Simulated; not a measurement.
Computed results, one entry a study.

```json
{"subject": "CaSn (Cmcm): relaxation for a chemical potential", "lattice_ang": [[2.3686, -5.7227, 0.0], [2.3686, 5.7227, 0.0], [0.0, 0.0, 4.3289]], "atoms": [["Ca", 0.1344, 0.8656, 0.75], ["Ca", 0.8656, 0.1344, 0.25], ["Sn", 0.415, 0.585, 0.75], ["Sn", 0.585, 0.415, 0.25]], "method": "plane-wave PAW DFT, PBEsol; relaxation of a reference phase for chemical potentials; PAW set soft_1", "program": "unnamed code", "settings": "cutoff 420 eV, 9×9×9 k-mesh, smearing width 0.05 eV, PAW set soft 1", "cost": "1 run, 22 s in all on 4 threads of Arm Neoverse V2, shared host (the runs of this entry)", "results": {"formation_energy_from_ca_fcc_and_sn_alpha_sn_diamond": "-0.710 eV/atom", "volume_per_atom_start_and_end": "30.44 and 29.34 Å³", "cell_vectors_at_the_end_lengths": "6.193, 6.193, 4.329 Å"}}
```

[Logs are printed without paths, hosts, clocks, repeated set-up lines and the standing remarks that a program may print on its own settings, such as how far it seeks lower states.]

[Hosts, paths, dates, database ids (printed as entryN), source tags and the programs' standing remarks are cut or masked in the printed files.]
